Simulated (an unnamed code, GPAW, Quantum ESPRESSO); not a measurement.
# Angle-resolved view of monolayer H-TaSe2, part 7 of 8

How far below the vacuum do the levels of monolayer H-TaSe2 lie, and where along the normal do they sit? The plain 1×1 cell leaves out the charge-density wave that the real sheet forms. Spin–orbit coupling is left out of the bands unless a step names it.

From the literature, measured:
- Band energy, upper non-dispersive band, below Fermi level: 0.3 eV (ARPES; MBE-grown monolayer on bilayer graphene; 10 K; Weak non-dispersive state, seen in the graphene K-point spectrum and overlapping graphene pi bands; charge density wave phase). “Controlling structure and interfacial interaction of monolayer TaSe2 on bilayer graphene”, 2024, pmc:11018566.
- Band energy, first non-dispersive CDW state, below Fermi level: 0.3 eV (ARPES; MBE monolayer on bilayer graphene; Weak non-dispersive feature seen near graphene K point, overlapping graphene pi bands; charge-density-wave phase on a substrate.). “Controlling structure and interfacial interaction of monolayer TaSe2 on bilayer graphene”, 2024, arxiv:2407.19207.

unnamed code, Quantum ESPRESSO 7.5 and GPAW 26.7.0; DFT, PBEsol, plane-wave PAW, default files, scalar-relativistic (the session's first sound run).

So far, work function, upper face (eV): step 3 (relaxation, PBEsol) 5.38; step 4 (layer-resolved bands, DOS and potential, PBEsol) 5.42; step 6 (Quantum ESPRESSO: planar potential) 5.42; step 9 (GPAW, plane waves, PBEsol, GPAW) 5.43.

### 10. GPAW with atomic orbitals

This step: DFT, PBEsol, PAW datasets of GPAW, numerical atomic orbitals (LCAO), scalar-relativistic (GPAW 26.7.0).

An atomic-orbital basis pays off in large cells; this run shows what it costs in accuracy.

run.py

```python
import json
import numpy as np
from ase import Atoms
from ase.parallel import paropen
from gpaw import GPAW, PW, FermiDirac, Mixer, MixerDif, setup_paths

setup_paths.insert(0, '.')
atoms = Atoms(['Se', 'Ta', 'Se'],
              cell=[[3.389047, -0.010261, 0.0], [1.704682, 2.92913, 0.0], [0.0, -0.0, 18.328388]],
              scaled_positions=[[0.833727, 0.833727, 0.591441], [0.500546, 0.500546, 0.5], [0.833727, 0.833727, 0.408559]],
              pbc=(True, True, True),
              magmoms=[0.0, -0.6, 0.0])
params = dict(mode='lcao',
              xc='PBEsol',
              kpts={'size': (12, 12, 1), 'gamma': True},
              occupations=FermiDirac(0.02),
              nbands=-8,
              maxiter=200,
              txt='gs.txt',
              basis='dzp',
              h=0.2,
              mixer=MixerDif(0.05, 8, 80))
atoms.calc = calc = GPAW(**params)
atoms.get_potential_energy()
ef = calc.get_fermi_level()
nk, ns = len(calc.get_ibz_k_points()), calc.get_number_of_spins()
out = dict(free=atoms.get_potential_energy(force_consistent=True), ef=ef, nel=calc.get_number_of_electrons(), cell=atoms.cell[:], frac=atoms.get_scaled_positions(wrap=False),
           eig=[[calc.get_eigenvalues(k, s) for k in range(nk)] for s in range(ns)], forces=atoms.get_forces(apply_constraint=False), moments=atoms.get_magnetic_moments())
out['v'] = calc.get_electrostatic_potential().mean(axis=(0, 1))
out['site_potential'] = calc.get_atomic_electrostatic_potentials()
dos = calc.dos(shift_fermi_level=False)
e = ef + np.arange(-30, 12, 0.05)
out['e'], out['dos'] = e - ef, dos.raw_dos(e, width=0.12)
kpts = [[0.5, 0.0, 0.0], [0.458333, 0.0, 0.0], [0.416667, 0.0, 0.0], [0.375, 0.0, 0.0], ..., [0.022727, -0.022727, 0.0]]  # list cut here
bands = calc.fixed_density(kpts=kpts, symmetry='off', txt='bands.txt')
out['band_e'] = [[bands.get_eigenvalues(k, s) for k in range(len(kpts))] for s in range(ns)]
bands.write('bands.gpw', mode='all')
with paropen('out.json', 'w') as f:
    json.dump(out, f, default=lambda a: a.tolist())
```

The run is started by

```console
$ gpaw-setup -f PBEsol Se > setup.log
$ gpaw-setup -f PBEsol Ta > setup.log
$ OMP_NUM_THREADS=1 mpirun -n 8 gpaw python run.py > run.log
```

Numbers of over 12 decimals in the logs are rounded to 6 here.

The log of the run:

```text
__  _  _
 | _ |_)|_||  |
 |__||  | ||/\| - 26.7.0

units:  Angstrom and eV
cores:  8
OpenMP: True

Versions:

Paths:

Git-hashes:

OMP_NUM_THREADS: 1

Environment variables:
  GPAW_CPUPY:          False
  GPAW_DEBUG:          False
  GPAW_MPI_BACKEND:    cgpaw
  GPAW_MPI_OPTIONS:    None
  GPAW_NO_C_EXTENSION: False
  GPAW_NO_GPU_MPI:     False
  GPAW_TRACE:          False
  GPAW_USE_GPUS:       False

Input parameters:
  mode=LCAO(),
  basis={'default': 'dzp'},
  h=0.2,
  kpts=MonkhorstPack(size=(12, 12, 1), gamma=True),
  maxiter=200,
  mixer=Pulay(name='pulay', nmaxold=8, beta=0.05, weight=80, sigma=0.015, g_ss=None),
  nbands=-8,
  occupations=Occupations(name='fermi-dirac', width=0.02, fixmagmom=False),
  xc=XC(name='PBEsol')

            Se

       Ta

            Se

Atoms  # Å, Bohr magnetons
|   | symbol |        x |        y |         z |    initial magnetic moments |
|---|--------|----------|----------|-----------|-----------------------------|
| 0 |     Se | 4.246779 | 2.433540 | 10.840160 | ( 0.0000,  0.0000,  0.0000) |
| 1 |     Ta | 2.549646 | 1.461028 |  9.164194 | ( 0.0000,  0.0000, -0.6000) |
| 2 |     Se | 4.246779 | 2.433540 |  7.488228 | ( 0.0000,  0.0000,  0.0000) |

Unit cell  # Å
| periodic |        x |         y |         z |   lengths |    angles |
|----------|----------|-----------|-----------|-----------|-----------|
|      yes | 3.389047 | -0.010261 |  0.000000 |  3.389063 | 90.000000 |
|      yes | 1.704682 |  2.929130 |  0.000000 |  3.389062 | 90.000000 |
|      yes | 0.000000 | -0.000000 | 18.328388 | 18.328388 | 59.975115 |

Number of symmetries: 2
Symmetry operations  # r_c * U_cc + t_c -> r_c
|   | kind |            matrix            |
|---|------|------------------------------|
| 0 |  E   |  1, 0, 0,  0, 1, 0,  0, 0, 1 |
| 1 |  σ   |  1, 0, 0,  0, 1, 0,  0, 0,-1 |

BZ-sampling:
  Number of BZ points: 144
  Number of IBZ points: 74

  Monkhorst-Pack size: [12, 12, 1]
  Monkhorst-Pack shift: [0.041667, 0.041667, 0.0]

K-points  # in reciprocal-cell coordinates
|     |                                coordinates |     weight |
|-----|--------------------------------------------|------------|
|   0 | ( -0.00000000,  -0.00000000,   0.00000000) | 0.00694444 |
|   1 | ( -0.00000000,   0.08333333,   0.00000000) | 0.01388889 |
|   2 | ( -0.00000000,   0.16666667,   0.00000000) | 0.01388889 |
|   3 | ( -0.00000000,   0.25000000,   0.00000000) | 0.01388889 |
|   4 | ( -0.00000000,   0.33333333,   0.00000000) | 0.01388889 |
|   5 | ( -0.00000000,   0.41666667,   0.00000000) | 0.01388889 |
|   6 | ( -0.00000000,   0.50000000,   0.00000000) | 0.00694444 |
|   7 | (  0.08333333,  -0.41666667,   0.00000000) | 0.01388889 |
|   8 | (  0.08333333,  -0.33333333,   0.00000000) | 0.01388889 |
|   9 | (  0.08333333,  -0.25000000,   0.00000000) | 0.01388889 |
| ... |                                            |            |
|  73 | (  0.50000000,   0.50000000,   0.00000000) | 0.00694444 |

basis functions: 55
Spin-components: 2 (collinear spins)
Bands:           21
Projectors:      16
Spin-degeneracy: 1
Datatype:        <class 'complex'>

  Storage: CPU
  Wave functions: 2_735_040 bytes (341_880 per core)

Parallelization:
  kpt:    8
  domain: 1
  band:   1

Density:
  Valence electrons: 25.0
  Components: 2
  Grid points: [16 16 92]
  Charge: 0.0  # |e|

Potential:
  Grid points: [16 16 92]

species:
  Se:
    name:    Selenium
    Z:       34.0
    valence: 6
    core:    28
    charge:  0.0  # [|e|]
    compensation charges:
      type: gauss
      rc: 0.27  # [Å]
      lmax: 2
    cutoffs:
      filter: 1.77  # [Å]
      core: 2.67  # [Å]
    projectors
    | kind |    occ | energy [eV] | rcut [Å] |
    |------|--------|-------------|----------|
    |   4s |  2.000 |     -17.281 |    0.847 |
    |   4p |  4.000 |      -6.511 |    1.005 |
    |    s |        |       9.930 |    0.847 |
    |    p |        |      20.700 |    1.005 |
    |    d |        |       0.000 |    0.847 |

    LCAO basis set for Se:
      Name: dzp
      File: Se.dzp.basis.gz
      Number of radial functions: 5
      Number of spherical harmonics: 13
        l=0, rc=5.7344 Bohr: 4s-sz confined orbital
        l=1, rc=7.2656 Bohr: 4p-sz confined orbital
        l=0, rc=3.1875 Bohr: 4s-dz split-valence wave
        l=1, rc=4.2188 Bohr: 4p-dz split-valence wave
        l=2, rc=7.2656 Bohr: d-type Gaussian polarization
      Number of RI-basis functions 0

  Ta:
    name:    Tantalum
    Z:       73.0
    valence: 13
    core:    60
    charge:  0.0  # [|e|]
    compensation charges:
      type: gauss
      rc: 0.42  # [Å]
      lmax: 2
    cutoffs:
      filter: 2.36  # [Å]
      core: 3.45  # [Å]
    projectors
    | kind |    occ | energy [eV] | rcut [Å] |
    |------|--------|-------------|----------|
    |   5s |  2.000 |     -72.818 |    1.365 |
    |   6s |  2.000 |      -5.457 |    1.365 |
    |   5p |  6.000 |     -39.444 |    1.349 |
    |   6p |  0.000 |      -1.369 |    1.349 |
    |   5d |  3.000 |      -3.632 |    1.307 |
    |    d |        |      23.579 |    1.307 |

    LCAO basis set for Ta:
      Name: dzp
      File: Ta.dzp.basis.gz
      Number of radial functions: 11
      Number of spherical harmonics: 29
        l=0, rc=3.4531 Bohr: 5s-sz confined orbital
        l=0, rc=9.2500 Bohr: 6s-sz confined orbital
        l=1, rc=4.1562 Bohr: 5p-sz confined orbital
        l=1, rc=13.0938 Bohr: 6p-sz confined orbital
        l=2, rc=7.7188 Bohr: 5d-sz confined orbital
        l=0, rc=2.2031 Bohr: 5s-dz split-valence wave
        l=0, rc=5.5781 Bohr: 6s-dz split-valence wave
        l=1, rc=2.6094 Bohr: 5p-dz split-valence wave
        l=1, rc=8.1250 Bohr: 6p-dz split-valence wave
        l=2, rc=4.5156 Bohr: 5d-dz split-valence wave
        l=1, rc=9.2500 Bohr: p-type Gaussian polarization
      Number of RI-basis functions 0

Reference energy: -556162.803519  # eV

eigensolver:
  <gpaw.new.lcao.eigensolver.LCAOEigensolver object at 0x5c73dfdf1070>
density mixing:
  Pulay-Mixer
  Linear mixing parameters: 0.05
  Old densities: 8
  Fourier metric: weight=80, sigma=0.015

occupation numbers:
  Fermi-Dirac:
    width: 0.0200  # eV

FastPoissonSolver using
    Stencil: 8*3+1=25 point O(h^6) finite-difference Laplacian
    FFT axes: [np.int64(0), np.int64(1), np.int64(2)]
    FST axes: []

xc functional:
  name: PBEsol with 2 nearest neighbor stencil
interpolation: tri-quintic # 5. degree polynomial

            Se

       Ta

            Se

Atoms  # Å, Bohr magnetons
|   | symbol |        x |        y |         z |    initial magnetic moments |
[...]
|   6 | ( -0.00000000,   0.50000000,   0.00000000) | 0.00694444 |
|   7 | (  0.08333333,  -0.41666667,   0.00000000) | 0.01388889 |
|   8 | (  0.08333333,  -0.33333333,   0.00000000) | 0.01388889 |
|   9 | (  0.08333333,  -0.25000000,   0.00000000) | 0.01388889 |
| ... |                                            |            |
|  73 | (  0.50000000,   0.50000000,   0.00000000) | 0.00694444 |

basis functions: 55
Spin-components: 2 (collinear spins)
Bands:           21
Projectors:      16
Spin-degeneracy: 1
Datatype:        <class 'complex'>

  Storage: CPU
  Wave functions: 2_735_040 bytes (341_880 per core)

Parallelization:
  kpt:    8
  domain: 1
  band:   1

Density:
  Valence electrons: 25.0
  Components: 2
  Grid points: [16 16 92]
  Charge: 0.0  # |e|

Potential:
  Grid points: [16 16 92]

species:
  Se:
    name:    Selenium
    Z:       34.0
    valence: 6
    core:    28
    charge:  0.0  # [|e|]
    compensation charges:
      type: gauss
      rc: 0.27  # [Å]
      lmax: 2
    cutoffs:
      filter: 1.77  # [Å]
      core: 2.67  # [Å]
    projectors
    | kind |    occ | energy [eV] | rcut [Å] |
    |------|--------|-------------|----------|
    |   4s |  2.000 |     -17.281 |    0.847 |
    |   4p |  4.000 |      -6.511 |    1.005 |
    |    s |        |       9.930 |    0.847 |
    |    p |        |      20.700 |    1.005 |
    |    d |        |       0.000 |    0.847 |

    LCAO basis set for Se:
      Name: dzp
      File: Se.dzp.basis.gz
      Number of radial functions: 5
      Number of spherical harmonics: 13
        l=0, rc=5.7344 Bohr: 4s-sz confined orbital
        l=1, rc=7.2656 Bohr: 4p-sz confined orbital
        l=0, rc=3.1875 Bohr: 4s-dz split-valence wave
        l=1, rc=4.2188 Bohr: 4p-dz split-valence wave
        l=2, rc=7.2656 Bohr: d-type Gaussian polarization
      Number of RI-basis functions 0

  Ta:
    name:    Tantalum
    Z:       73.0
    valence: 13
    core:    60
    charge:  0.0  # [|e|]
    compensation charges:
      type: gauss
      rc: 0.42  # [Å]
      lmax: 2
    cutoffs:
      filter: 2.36  # [Å]
      core: 3.45  # [Å]
    projectors
    | kind |    occ | energy [eV] | rcut [Å] |
    |------|--------|-------------|----------|
    |   5s |  2.000 |     -72.818 |    1.365 |
    |   6s |  2.000 |      -5.457 |    1.365 |
    |   5p |  6.000 |     -39.444 |    1.349 |
    |   6p |  0.000 |      -1.369 |    1.349 |
    |   5d |  3.000 |      -3.632 |    1.307 |
    |    d |        |      23.579 |    1.307 |

    LCAO basis set for Ta:
      Name: dzp
      File: Ta.dzp.basis.gz
      Number of radial functions: 11
      Number of spherical harmonics: 29
        l=0, rc=3.4531 Bohr: 5s-sz confined orbital
        l=0, rc=9.2500 Bohr: 6s-sz confined orbital
        l=1, rc=4.1562 Bohr: 5p-sz confined orbital
        l=1, rc=13.0938 Bohr: 6p-sz confined orbital
        l=2, rc=7.7188 Bohr: 5d-sz confined orbital
        l=0, rc=2.2031 Bohr: 5s-dz split-valence wave
        l=0, rc=5.5781 Bohr: 6s-dz split-valence wave
        l=1, rc=2.6094 Bohr: 5p-dz split-valence wave
        l=1, rc=8.1250 Bohr: 6p-dz split-valence wave
        l=2, rc=4.5156 Bohr: 5d-dz split-valence wave
        l=1, rc=9.2500 Bohr: p-type Gaussian polarization
      Number of RI-basis functions 0

Reference energy: -556162.803519  # eV

eigensolver:
  <gpaw.new.lcao.eigensolver.LCAOEigensolver object at 0x5c73dfd35f40>
density mixing:
  Pulay-Mixer
  Linear mixing parameters: 0.05
  Old densities: 8
  Fourier metric: weight=80, sigma=0.015

occupation numbers:
  Fermi-Dirac:
    width: 0.0200  # eV

FastPoissonSolver using
    Stencil: 8*3+1=25 point O(h^6) finite-difference Laplacian
    FFT axes: [np.int64(0), np.int64(1), np.int64(2)]
    FST axes: []

xc functional:
  name: PBEsol with 2 nearest neighbor stencil
interpolation: tri-quintic # 5. degree polynomial

convergence criteria:
- Maximum [total energy] change in last 3 cyles: 0.0005 eV / valence electron
- Maximum integral of absolute [dens]ity change: 0.0001 electrons / valence electron
- Maximum integral of absolute [eigenst]ate change: 4e-08 eV^2 / valence electron
maximum number of iterations: 200

SCF iterations
|iter     |      energy | eigst |  dens |  magmom |
|---------|-------------|-------|-------|---------|
|iter:   1|  -20.015215 |      c|       |  -0.5946|
|iter:   2|  -19.998038 |      c| -1.22 |  -0.5787|
|iter:   3|  -19.919604 |      c| -1.25 |  -0.4024|
|iter:   4|  -19.917448 |      c| -1.63 |  -0.3482|
|iter:   5|  -19.917102c|      c| -1.78 |  -0.3040|
|iter:   6|  -19.918957c|      c| -1.94 |  -0.2332|
|iter:   7|  -19.921146c|      c| -2.19 |  -0.1719|
|iter:   8|  -19.922004c|      c| -2.31 |  -0.1461|
|iter:   9|  -19.924083c|      c| -2.39 |  -0.0498|
|iter:  10|  -19.924354c|      c| -2.80 |  +0.0236|
|iter:  11|  -19.924166c|      c| -2.89 |  -0.0377|
|iter:  12|  -19.924333c|      c| -2.81 |  -0.0071|
|iter:  13|  -19.924328c|      c| -3.43 |  -0.0114|
|iter:  14|  -19.924341c|      c| -3.41 |  -0.0035|
|iter:  15|  -19.924344c|      c| -3.68 |  -0.0003|
|iter:  16|  -19.924344c|      c| -4.31c|  -0.0000|

Converged in 16 steps
Energy contributions relative to reference atoms: (reference = -556162.803519)

Energy contributions:
  Kinetic:          36.033741
  Coulomb:         -35.661297
  Zero:              0.194147
  External:          0.000000
  Xc:              -20.489560
  Entropy:          -0.002750
  Spinorbit:         0.000000
  ----------------------------
  Free energy:     -19.925719
  Extrapolated:    -19.924344

dipole moment: (16.282394, 9.330330, 0.000000)  # |e|*Ang

Total magnetic moment: (0.000000, 0.000000, -0.000019)

Local magnetic moments
|        x |        y |         z |
|----------|----------|-----------|
| 0.000000 | 0.000000 |  0.000105 |  # Se   0
| 0.000000 | 0.000000 | -0.000183 |  # Ta   1
| 0.000000 | 0.000000 |  0.000105 |  # Se   2

Fermi level: -0.898
Eigenvalues  # (at kpt = [-0.000, -0.000, 0.000])
| band index |      eig [eV] | occ [0-1] |      eig [eV] | occ [0-1] |
|------------|---------------|-----------|---------------|-----------|
|          0 |       -68.620 |     1.000 |       -68.620 |     1.000 |
|        ... |               |           |               |           |
|          4 |       -15.129 |     1.000 |       -15.128 |     1.000 |
|          5 |       -13.861 |     1.000 |       -13.860 |     1.000 |
|          6 |        -6.530 |     1.000 |        -6.530 |     1.000 |
|          7 |        -2.766 |     1.000 |        -2.767 |     1.000 |
|          8 |        -2.762 |     1.000 |        -2.762 |     1.000 |
|          9 |        -2.532 |     1.000 |        -2.531 |     1.000 |
|         10 |        -1.591 |     1.000 |        -1.591 |     1.000 |
|         11 |        -1.581 |     1.000 |        -1.581 |     1.000 |
|         12 |        -0.200 |     0.000 |        -0.200 |     0.000 |
|         13 |         2.673 |     0.000 |         2.673 |     0.000 |
|         14 |         2.678 |     0.000 |         2.678 |     0.000 |
|         15 |         2.681 |     0.000 |         2.680 |     0.000 |
|         16 |         2.689 |     0.000 |         2.689 |     0.000 |
|         17 |         4.242 |     0.000 |         4.242 |     0.000 |
|         18 |         6.497 |     0.000 |         6.497 |     0.000 |
|         19 |         7.829 |     0.000 |         7.829 |     0.000 |
|         20 |        10.358 |     0.000 |        10.358 |     0.000 |

No gap
No difference between direct/indirect transitions

Forces  # eV/Ang
|        x |        y |        z |
|----------|----------|----------|
|  0.00350 |  0.00201 |  0.30906 |  # Se   0
| -0.00882 | -0.00505 |  0.00000 |  # Ta   1
|  0.00350 |  0.00201 | -0.30906 |  # Se   2

```

Numbers from this step:

| Item | Value |
| --- | --- |
| free energy | -19.93 eV |
| Fermi energy | -0.8980 eV |
| work function, upper face | 5.423 eV |
| work function, lower face | 5.423 eV |
| DOS at the Fermi level | 2.523 states/eV/cell |

A(k,E), total, spin up over k along the path and E. Zero: Fermi level.

Ten even steps from '_' (0.0 eV⁻¹) to '@' (4.4 eV⁻¹), each cell a mean:
```
--..::--..::==++====....--..::------====--==**++::____::==++
==++++==++##@@@@@@%%**++==**++------..______..::==****##@@@@
____..====--..____::====--..________::::..::----::::==--..__
________________________________________::..____....________
____________________________________________________________
____________________________________________________________
__________::--------..______________..------..________::----
______..--..________::::________..--::______::--------..____
====----....::==--..__..--====++--______________......::--==
::--======++++--==++======--::::::____________..----::--==--
------==**++==++==--**++--------==++--::::::--::::--==++==++
....----..--**++**++....--::......::........__..::..--==**++
--::..__::--..____::--..__..::------++--::::--==--------..__
______::::::________::::..__________::========::::::::..____
----==--::__________..::----------------====--==--::..______
::----::______________..------::::....__....::--==--________
..__..----__________..----__....::::--++****==--::::::______
__::::____--::....--::____::..____::--..____..______..--::..
--..__________::..__________::----..____________________..::
____________________________________________________________
____________________________________________________________
____________________________________________________________
```
Columns: k along the path (Å⁻¹) from 0 to 4.00 (not evenly spaced); rows upwards: E (eV) from -7.7 to 4.10.

[end of part 7 of 8]

[Logs are printed without paths, hosts, clocks, repeated set-up lines and the standing remarks that a program may print on its own settings, such as how far it seeks lower states.]

[Hosts, paths, dates, database ids (printed as entryN), source tags and the programs' standing remarks are cut or masked in the printed files.]

[Maps of the electrostatic potential energy from the unnamed code leave out the sawtooth potential of an applied field or a dipole correction, so their vacuum need not be flat; work functions include it.]
